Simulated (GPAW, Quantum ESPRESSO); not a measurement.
Consider AlHO2 (delta-AlOOH, Pmn2_1).

```xyz
8
Lattice="2.8320 0.0000 0.0000 0.0000 4.2242 0.0000 0.0000 0.0000 4.7125" Properties=species:S:1:pos:R:3 pbc="T T T"
Al    1.4160    1.1612    2.3562
Al    0.0000    3.0629    0.0000
O     1.4160    4.2208    4.0197
O     0.0000    0.0034    1.6635
O     1.4160    2.1066    0.7351
O     0.0000    2.1176    3.0914
H     1.4160    0.8440    4.6342
H     0.0000    3.3802    2.2780
```

Absorber: atom 3, with 1 H at 1.05 Å, 2 Al at 1.96 Å and 1 Al at 2.03 Å (distorted tetrahedral, site symmetry m). Method: Quantum ESPRESSO XSpectra, LDA, full core hole (charged cell), 16-atom cell with 5.1 Å between holes, 5×5×5 k points, dipole transitions, Lorentzian half width 0.3 eV up to 4 eV, rising linearly to 2.5 eV at 25 eV (counted from xe0, 2.6 eV below the zero used here).

**Question.** What does the O K edge look like?

Main maxima up to 24 eV above the zero (height): 3.9 eV (3.10) and 6.9 eV (2.09). A K edge sees empty p states on the absorber. The total-energy difference plus the lowest empty eigenvalue puts the zero at 538.08 eV. One term is added: -8.83 eV, since the hole is spin-paired here and a spin-polarised one costs that much less in the free atom (computed apart). The photon energy is then 529.25 eV. The functional and the charged cell's background leave an error in such absolute values: in the free atom LDA prices this hole 4.1 eV below PBE (computed apart), and PBE is itself good to a few eV.

The O K spectrum (energy from the lowest empty level; intensity scaled to a mean of 1 over the first 20 eV; the points at xe0, where the cut of filled states can leave a spike, are interpolated; polarised curves are means over the symmetry-equivalent atoms):

```tsv
E (eV)	isotropic	ε ∥ x	ε ∥ y	ε ∥ z
-2.0	0.04	0.03	0.04	0.04
-1.4	0.05	0.04	0.05	0.05
-0.8	0.06	0.05	0.06	0.06
-0.2	0.08	0.07	0.08	0.09
0.4	0.13	0.12	0.13	0.14
1.0	0.22	0.20	0.21	0.25
1.6	0.45	0.44	0.40	0.52
2.2	0.75	0.67	0.70	0.87
2.8	1.50	1.36	1.40	1.73
3.4	2.59	2.47	2.68	2.62
4.0	3.10	2.75	3.74	2.81
4.6	2.55	2.16	3.18	2.30
5.2	2.05	1.70	2.34	2.11
5.8	1.95	1.54	2.20	2.11
6.4	2.03	1.54	2.40	2.15
7.0	2.08	1.69	2.46	2.10
7.6	1.85	1.58	2.21	1.77
8.2	1.48	1.24	1.85	1.36
8.8	1.18	0.99	1.46	1.08
9.4	0.94	0.83	1.13	0.86
10.0	0.78	0.71	0.89	0.73
10.6	0.66	0.61	0.72	0.65
11.2	0.57	0.54	0.58	0.57
11.8	0.49	0.50	0.48	0.51
12.4	0.45	0.48	0.42	0.45
13.0	0.43	0.50	0.38	0.43
13.6	0.43	0.52	0.36	0.42
14.2	0.43	0.52	0.37	0.42
14.8	0.44	0.50	0.38	0.43
15.4	0.44	0.48	0.40	0.44
16.0	0.45	0.46	0.43	0.45
16.6	0.45	0.45	0.45	0.45
17.2	0.46	0.45	0.47	0.46
17.8	0.47	0.46	0.48	0.46
18.4	0.47	0.47	0.49	0.46
19.0	0.48	0.48	0.49	0.47
19.6	0.49	0.50	0.49	0.47
20.2	0.49	0.52	0.49	0.47
20.8	0.50	0.53	0.49	0.48
21.4	0.50	0.54	0.49	0.48
22.0	0.50	0.55	0.48	0.48
22.6	0.50	0.55	0.48	0.48
23.2	0.49	0.54	0.46	0.47
23.8	0.48	0.54	0.45	0.46
24.4	0.47	0.53	0.43	0.45
25.0	0.46	0.52	0.42	0.44
25.6	0.46	0.52	0.41	0.44
26.2	0.45	0.52	0.41	0.44
26.8	0.46	0.52	0.40	0.45
27.4	0.46	0.52	0.41	0.45
28.0	0.46	0.52	0.41	0.46
28.6	0.47	0.53	0.42	0.46
29.2	0.48	0.53	0.43	0.47
29.8	0.49	0.54	0.44	0.48
30.4	0.50	0.55	0.45	0.50
31.0	0.51	0.55	0.47	0.51
31.6	0.52	0.55	0.48	0.52
```

The crystal has 2 inequivalent O sites and not all are shown here, while a measurement adds them all. The holes are only 5.1 Å apart, so the shape is probably not converged with cell size; no larger cell was run here. The structure is a published determination, not relaxed.

Measured cost of the runs behind these results (LDA, AlHO2, cutoff 50 Ry), on shared hosts:

| program | run | atoms | k-mesh | core hole | hardware | wall time |
| --- | --- | --- | --- | --- | --- | --- |
| Quantum ESPRESSO's pw.x | SCF | 8 | 9×6×6 | – | 4 MPI ranks of Arm Neoverse V2 | 27 s |
| Quantum ESPRESSO's pw.x | SCF | 16 | 4×4×4 | FCH | 4 MPI ranks of Arm Neoverse V2 | 50 s |
| Quantum ESPRESSO's xspectra.x | a stored spectrum broadened anew | 16 | 5×5×5 | FCH | 1 thread of Arm Neoverse V2 | 5.1 s |

Each time is that of one step. Some steps read the files of earlier runs, which need not all be listed here.

[Banner, clock and machine lines of the logs are left out without a mark of their own.]

[Logs are printed without paths, hosts, clocks, repeated set-up lines and the standing remarks that a program may print on its own settings, such as how far it seeks lower states.]

[Hosts, paths, dates, database ids (printed as entryN), source tags and the programs' standing remarks are cut or masked in the printed files.]

[Lists of maxima count a maximum above −3 eV only where it reaches 4 % of the highest in the window and stands out from its surroundings by 2 % of it (1.5 % where it reaches 55 %); shoulders and weaker maxima are passed over, and of the rest the first, up to two pre-edge ones and the few strongest are named.]

[This study's Quantum ESPRESSO runs used version 7.5.]
